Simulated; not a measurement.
## GaAs (F-43m): modes against uniaxial strain along [001]

Wanted: the shifts of the zone-centre modes of GaAs (F-43m) with strain.

Main program and level: unnamed code; DFT PBE, scalar-relativistic, plane waves, PAW; PAW set soft_1.

Report form: the programs' logs are mostly left out.

### 1. Set-up

It takes space group F-43m (No. 216, cubic). The conventional cell has a = 5.654 Å, b = 5.654 Å, c = 5.654 Å, α = 90.00°, β = 90.00°, γ = 90.00°. Nearest to Ga lie 4 As at 2.45 Å. As has 4 Ga at 2.45 Å nearest. Farther neighbours are not listed.

Coordinates:

```cif
data_structure
_symmetry_space_group_name_H-M 'F-43m'
_symmetry_Int_Tables_number 216
_cell_length_a 5.6537
_cell_length_b 5.6537
_cell_length_c 5.6537
_cell_angle_alpha 90.000
_cell_angle_beta 90.000
_cell_angle_gamma 90.000
_cell_volume 180.72
loop_
_atom_site_label
_atom_site_type_symbol
_atom_site_symmetry_multiplicity
_atom_site_Wyckoff_symbol
_atom_site_fract_x
_atom_site_fract_y
_atom_site_fract_z
_atom_site_occupancy
Ga1 Ga 4 a 0.00000 0.00000 0.00000 1
As1 As 4 c 0.25000 0.25000 0.25000 1
```

### 2. Relaxation

The cell and atoms are relaxed, since residual forces and stress would shift the frequencies.

input.yaml reads:

```yaml
crystal:
  lattice:
    - [0.0, 2.82685, 2.82685]
    - [2.82685, 0.0, 2.82685]
    - [2.82685, 2.82685, 0.0]
  atoms:
    - { symbol: Ga, position: [0.0, 0.0, 0.0] }
    - { symbol: As, position: [0.75, 0.75, 0.75] }
kpoints:
  mp_grid: { grid: [12, 12, 12] }
hamiltonian:
  xc: pbe
  pseudopotentials: { kind: paw, paw: { folder: soft_1 } }
scf:
  occupations: { method: gaussian, width: 0.02 }
output:
  forces: true
  stress: true
  eigenvalues: true
  write_density: true
  write_potential: true
  elf: true
  volumetric_format: npy
relax:
  adjacent_minimum: "off"
  f_tol: 0.005
  max_steps: 80
  cell: { stress_tol: 0.05 }
```

Launch:

```sh
$ dft run input.yaml --threads 4 --pin off --max-ram 10240MiB --backend cpu --events-out ev --progress --plain --runs-dir out
```

It took 9.5 s on 4 threads of Arm Neoverse V1, shared host; peak memory 0.44 GiB.

Step by step:

| step | energy less that of the first step (eV) | largest force component (eV/Å) | pressure (GPa) | volume (Å³) |
| --- | --- | --- | --- | --- |
| 1 | 0.0000 | 0.0000 | 3.31 | 45.18 |
| 2 | -0.0209 | 0.0000 | 0.62 | 46.96 |
| 3 | -0.0217 | 0.0000 | 0.05 | 47.39 |
| 4 | -0.0217 | 0.0000 | 0.00 | 47.43 |
| 5* | -0.0222 | 0.0000 | 0.00 | 47.43 |

Relaxation steps marked * repeat the geometry before them on a plane-wave basis chosen anew for their cell, so energy and pressure can jump there.

The run keeps the 24 symmetry operations that it works with, so distortions that break them were not tested.

| conventional cell, symmetrised | before | after | change |
| --- | --- | --- | --- |
| a (Å) | 5.654 | 5.746 | +1.6 % |
| b (Å) | 5.654 | 5.746 | +1.6 % |
| c (Å) | 5.654 | 5.746 | +1.6 % |
| volume (Å³/atom) | 22.59 | 23.71 | +5.0 % |

Final coordinates:

```
Ga As
1.0
     0.00000    2.87295    2.87295
     2.87295    0.00000    2.87295
     2.87295    2.87295    0.00000
Ga As
1 1
Direct
  0.00000 0.00000 0.00000
  0.75000 0.75000 0.75000
```

Numbers from this step:

* pressure: 8.47e-4 GPa
* gap on the k-mesh: 0.1614 eV
* volume per atom: 23.71 Å³

ELF in the ac plane of a cell with a along [110], b along [-110] and c along [001] of the cube at fractional y = 0.000, with atoms of Ga and As within 0.2 Å of it. It is the smooth field of the valence electrons, not physical close to the nuclei.

Ten even steps from '0' (0.01) to '9' (0.75), each cell a mean:
```
01333333331002343334320
22321001232223321012332
33310000233333210001233
32200000023332100000123
11000000001111000000011
00000000000000000000000
00001111000000001110000
00013553100000124542100
00257887420001367876310
01478778741002678787620
13676446763115775357741
25884115885237872127863
35996226995347983138974
34798668974335997679953
02489889842013699899631
10357777530102467776420
```
Columns run along a (8.1 Å), rows up along c (5.7 Å), edges of the conventional cell, whose origin can differ from the input's. Atoms in or near the plane, at fractional coordinates: Ga at (0.50, 0.00), Ga at (0.00, 0.00), As at (0.75, 0.25), As at (0.25, 0.25).

Valence density in the ac plane of a cell with a along [110], b along [-110] and c along [001] of the cube at fractional y = 0.000, with atoms of Ga and As within 0.2 Å of it. It is the smooth field of the valence electrons, not physical close to the nuclei.

Values in e/Å³, 9 rows by 16 columns, each cell a mean:
```
11  1  0  0  0  0  0  6 11  1  0  0  0  0  0  6
 0  0  0  0  0  0  0  0  0  0  0  0  0  0  0  0
 0  0  0  0  0  0  0  0  0  0  0  0  0  0  0  0
 0  0  0  0  0  0  0  0  0  0  0  0  0  0  0  0
 0  0  0  0  0  0  0  0  0  0  0  0  0  0  0  0
 0  0  0  1  2  0  0  0  0  0  0  1  2  0  0  0
 0  0  1 14 24  2  0  0  0  0  1 14 24  2  0  0
 1  0  1  3  5  1  0  1  1  0  1  3  5  1  0  1
19  1  0  0  0  0  1 11 19  1  0  0  0  0  1 11
```
Columns run along a (8.1 Å), rows up along c (5.7 Å), edges of the conventional cell, whose origin can differ from the input's. Atoms in or near the plane, at fractional coordinates: Ga at (0.50, 0.00), Ga at (0.00, 0.00), As at (0.75, 0.25), As at (0.25, 0.25).

Electrostatic potential energy in the ac plane of a cell with a along [110], b along [-110] and c along [001] of the cube at fractional y = 0.000, with atoms of Ga and As within 0.2 Å of it. With pseudopotentials it is smooth inside the atoms' cores, unlike the true potential.

Values in eV, 9 rows by 16 columns, each cell a mean:
```
26  2  6 10 10  8  0 19 26  2  6 10 10  8  0 19
 2  5  9 11 11 10  7  3  2  5  9 11 11 10  7  3
10 10 11 11 11 11 11 10 10 10 11 11 11 11 11 10
11 11 11 11 11 11 11 11 11 11 11 11 11 11 11 11
11 11 10  8  8  9 11 11 11 11 10  8  8  9 11 11
11 10  2 -5 -4 -2  8 11 11 10  2 -5 -4 -2  8 11
 9  7 -7 18 30 -5  4  9  9  7 -7 18 30 -5  4  9
 2  2 -2 -2  2 -5  3  1  2  2 -2 -2  2 -5  3  1
35  4  4  5  4  6  0 28 35  4  4  5  4  6  0 28
```
Columns run along a (8.1 Å; values clipped at the 3rd and 97th percentile), rows up along c (5.7 Å), edges of the conventional cell, whose origin can differ from the input's. Atoms in or near the plane, at fractional coordinates: Ga at (0.50, 0.00), Ga at (0.00, 0.00), As at (0.75, 0.25), As at (0.25, 0.25).

In this step the volume went from 22.59 to 23.71 Å³/atom.

### 3. Tight relaxation

Phonons need small forces and stress, so the relaxation is finished with tight tolerances on 12×12×12 k points.

input.yaml, the sections that differ from step 2:

```yaml
crystal:
  lattice:
    - [0.0, 2.8729471804, 2.8729471804]
    - [2.8729471804, 0.0, 2.8729471804]
    - [2.8729471804, 2.8729471804, 0.0]
  atoms:
    - { symbol: Ga, position: [0.0, 0.0, 0.0] }
    - { symbol: As, position: [0.75, 0.75, 0.75] }
relax:
  adjacent_minimum: "off"
  f_tol: 0.001
  max_steps: 60
  cell: { stress_tol: 0.01 }
# kpoints, hamiltonian, scf, output: as in step 2
```

Run time: 4.2 s. Hardware: 4 threads; peak memory 0.42 GiB.

Little changed from the start: no atom moved by 0.005 Å and no cell edge by 0.1 %.

Numbers from this step:

* pressure: 8.57e-4 GPa

ELF in the ac plane of a cell with a along [110], b along [-110] and c along [001] of the cube at fractional y = 0.000, with atoms of Ga and As within 0.2 Å of it. It is the smooth field of the valence electrons, not physical close to the nuclei.

Ten even steps from '0' (0.01) to '9' (0.75), each cell a mean:
```
01333333331002343334320
22321001232223321012332
33310000233333210001233
32200000023332100000123
11000000001111000000011
00000000000000000000000
00001111000000001110000
00013553100000124542100
00257887420001367876310
01478778741002678787620
13676446763115775357741
25884115885237872127863
35996226995347983138974
34798668974335997679953
02489889842013699899631
10357777530102467776420
```
Columns run along a (8.1 Å), rows up along c (5.7 Å), edges of the conventional cell, whose origin can differ from the input's. Atoms in or near the plane, at fractional coordinates: Ga at (0.50, 0.00), Ga at (0.00, 0.00), As at (0.75, 0.25), As at (0.25, 0.25).

Electrostatic potential energy in the ac plane of a cell with a along [110], b along [-110] and c along [001] of the cube at fractional y = 0.000, with atoms of Ga and As within 0.2 Å of it. With pseudopotentials it is smooth inside the atoms' cores, unlike the true potential.

Ten even steps from '0' (-8 eV) to '9' (41 eV), each cell a mean:
```
96123333216982133333138
31133333311321233333212
12233333321112333333321
33333333333333333333333
33333333333333333333333
33333333333333333333333
33333333333333333333333
33333333333333333333333
33333223333333332223333
33320000233333310001333
33300330133333201310233
33202882023333105950133
22201661022222104740122
11210000121111200100211
73121112213751121012116
97123333217993133332139
```
Columns run along a (8.1 Å; values clipped at the 3rd and 97th percentile), rows up along c (5.7 Å), edges of the conventional cell, whose origin can differ from the input's. Atoms in or near the plane, at fractional coordinates: Ga at (0.50, 0.00), Ga at (0.00, 0.00), As at (0.75, 0.25), As at (0.25, 0.25).

Valence density in the ac plane of a cell with a along [110], b along [-110] and c along [001] of the cube at fractional y = 0.000, with atoms of Ga and As within 0.2 Å of it. It is the smooth field of the valence electrons, not physical close to the nuclei.

Values in e/Å³, 9 rows by 16 columns, each cell a mean:
```
11  1  0  0  0  0  0  6 11  1  0  0  0  0  0  6
 0  0  0  0  0  0  0  0  0  0  0  0  0  0  0  0
 0  0  0  0  0  0  0  0  0  0  0  0  0  0  0  0
 0  0  0  0  0  0  0  0  0  0  0  0  0  0  0  0
 0  0  0  0  0  0  0  0  0  0  0  0  0  0  0  0
 0  0  0  1  2  0  0  0  0  0  0  1  2  0  0  0
 0  0  1 14 24  2  0  0  0  0  1 14 24  2  0  0
 1  0  1  3  5  1  0  1  1  0  1  3  5  1  0  1
19  1  0  0  0  0  1 11 19  1  0  0  0  0  1 11
```
Columns run along a (8.1 Å), rows up along c (5.7 Å), edges of the conventional cell, whose origin can differ from the input's. Atoms in or near the plane, at fractional coordinates: Ga at (0.50, 0.00), Ga at (0.00, 0.00), As at (0.75, 0.25), As at (0.25, 0.25).

The forces vanish by symmetry and the pressure is 0.001 GPa, within the tolerances set. The cell now holds 23.71 Å³/atom.

### 4. Modes at rest

The force constants come from the linear response of the density to a displacement.

The modes at rest are the reference of the series.

input.yaml, the sections that differ from step 3:

```yaml
output:
  eigenvalues: true
phonons:
  method: dfpt
# crystal, kpoints, hamiltonian, scf: as in step 3
# relax: removed
```

Elapsed: 13 s, on 4 threads; peak memory 0.72 GiB.

This step gave:

| Property | Result |
| --- | --- |
| sum-rule residual before enforcement | 1.26e-5 eV/Å² |
| point group | -43m |
| highest optical mode at the zone centre (no LO-TO term) | 251.9 cm⁻¹ |
| lowest optical zone-centre mode | 251.9 cm⁻¹ |

Without the LO-TO term. Patterns of degenerate modes are one choice out of their space. The modes at Γ (shares of kinetic energy by element, %):

| mode | frequency (cm⁻¹) | symmetry | Ga % | As % |
| --- | --- | --- | --- | --- |
| 1 | 0.0 | acoustic | 48 | 52 |
| 2 | 0.0 | acoustic | 48 | 52 |
| 3 | 0.0 | acoustic | 48 | 52 |
| 4 | 251.9 | T2 | 52 | 48 |
| 5 | 251.9 | T2 | 52 | 48 |
| 6 | 251.9 | T2 | 52 | 48 |

Displacements in mode 4 (251.9 cm⁻¹), the largest set to 1:
```
Ga1  0.00  1.00  0.00
As2  0.00 -0.93  0.00
```

Before it was imposed, the acoustic sum rule was missed by 1.3e-5 eV/Å². Small misses are needed for a sound result but don't prove that mesh and cutoff are converged. The lowest optical mode is real, 252 cm⁻¹.

### 5. Relaxation of a member: uniaxial strain of +1 % along [001]

The cell takes a uniaxial strain of +1 % along [001]. The strained length and the angles are held, while the rest of the cell and the atoms relax.

input.yaml, the sections that differ from step 4:

```yaml
crystal:
  lattice:
    - [0.0, 2.8729471804, 2.9016766522]
    - [2.8729471804, 0.0, 2.9016766522]
    - [2.8729471804, 2.8729471804, 0.0]
  atoms:
    - { symbol: Ga, position: [0.0, 0.0, 0.0] }
    - { symbol: As, position: [0.75, 0.75, 0.75] }
  conventional_axes: [[-1, 1, 1], [1, -1, 1], [1, 1, -1]]
output:
  forces: true
  stress: true
  eigenvalues: true
relax:
  adjacent_minimum: "off"
  f_tol: 0.001
  max_steps: 60
  cell: { stress_tol: 0.01, fix: [c, angles] }
# kpoints, hamiltonian, scf: as in step 4
# phonons: removed
```

It took 15 s on 4 threads; peak memory 0.5 GiB; 58 s of CPU time.

Relaxation path:

| step | energy less that of the first step (eV) | largest force component (eV/Å) | pressure (GPa) | volume (Å³) |
| --- | --- | --- | --- | --- |
| 1 | 0.0000 | 0.0000 | -0.59 | 47.90 |
| 2 | -0.0004 | 0.0000 | -0.30 | 47.66 |
| 3 | -0.0004 | 0.0000 | -0.25 | 47.62 |
| 4* | -0.0003 | 0.0000 | -0.25 | 47.62 |

Relaxation steps marked * repeat the geometry before them on a plane-wave basis chosen anew for their cell, so energy and pressure can jump there.

The run keeps the 8 symmetry operations that it works with, so distortions that break them were not tested.

| conventional cell, symmetrised | before | after | change |
| --- | --- | --- | --- |
| a (Å) | 4.063 | 4.051 | -0.3 % |
| b (Å) | 4.063 | 4.051 | -0.3 % |
| c (Å) | 5.803 | 5.803 | -0.0 % |
| volume (Å³/atom) | 23.95 | 23.81 | -0.6 % |

Final coordinates:

```cif
data_structure
_symmetry_space_group_name_H-M 'P 1'
_symmetry_Int_Tables_number 1
_cell_length_a 4.0775
_cell_length_b 4.0775
_cell_length_c 4.0512
_cell_angle_alpha 60.213
_cell_angle_beta 60.213
_cell_angle_gamma 59.574
_cell_volume 47.62
loop_
_atom_site_label
_atom_site_type_symbol
_atom_site_fract_x
_atom_site_fract_y
_atom_site_fract_z
_atom_site_occupancy
Ga1 Ga 0.00000 0.00000 0.00000 1
As2 As 0.75000 0.75000 0.75000 1
```

Numbers from this step:

```yaml
pressure: -0.2522 GPa
volume_per_atom: 23.81 Å³
gap_on_the_k_mesh: 0.1061 eV
```

The forces vanish by symmetry.

The cell shrank by 0.6 % in volume.

### 6. Modes of this member: uniaxial strain of +1 % along [001]

The zone-centre modes follow for uniaxial strain of +1 % along [001].

input.yaml, the sections that differ from step 5:

```yaml
crystal:
  lattice:
    - [0.0, 2.8646607477, 2.9016766522]
    - [2.8646607477, 0.0, 2.9016766522]
    - [2.8646607477, 2.8646607477, 0.0]
  atoms:
    - { symbol: Ga, position: [0.0, 0.0, 0.0] }
    - { symbol: As, position: [0.75, 0.75, 0.75] }
output:
  eigenvalues: true
phonons:
  method: dfpt
# kpoints, hamiltonian, scf: as in step 5
# relax: removed
```

Wall time 35 s (4 threads); peak memory 0.99 GiB.

Numbers from this step:

```yaml
sum_rule_residual_before_enforcement: 1.82e-5 eV/Å²
point_group: -42m
highest_optical_mode_at_the_zone_centre_no_lo_to_term: 250.6 cm⁻¹
lowest_optical_zone_centre_mode: 250.5 cm⁻¹
```

Without the LO-TO term. Patterns of degenerate modes are one choice out of their space. The modes at Γ (shares of kinetic energy by element, %):

| mode | frequency (cm⁻¹) | symmetry | Ga % | As % |
| --- | --- | --- | --- | --- |
| 1 | 0.0 | acoustic | 48 | 52 |
| 2 | 0.0 | acoustic | 48 | 52 |
| 3 | 0.0 | acoustic | 48 | 52 |
| 4 | 250.5 | E | 52 | 48 |
| 5 | 250.5 | E | 52 | 48 |
| 6 | 250.6 | B2 | 52 | 48 |

Without the LO-TO term the lowest optical mode is real, 251 cm⁻¹, and the highest lies at 250.6 cm⁻¹.

(Part 1 of 2 ends here.)

[Logs are printed without paths, hosts, clocks, repeated set-up lines and the standing remarks that a program may print on its own settings, such as how far it seeks lower states.]

[Hosts, paths, dates, database ids (printed as entryN), source tags and the programs' standing remarks are cut or masked in the printed files.]
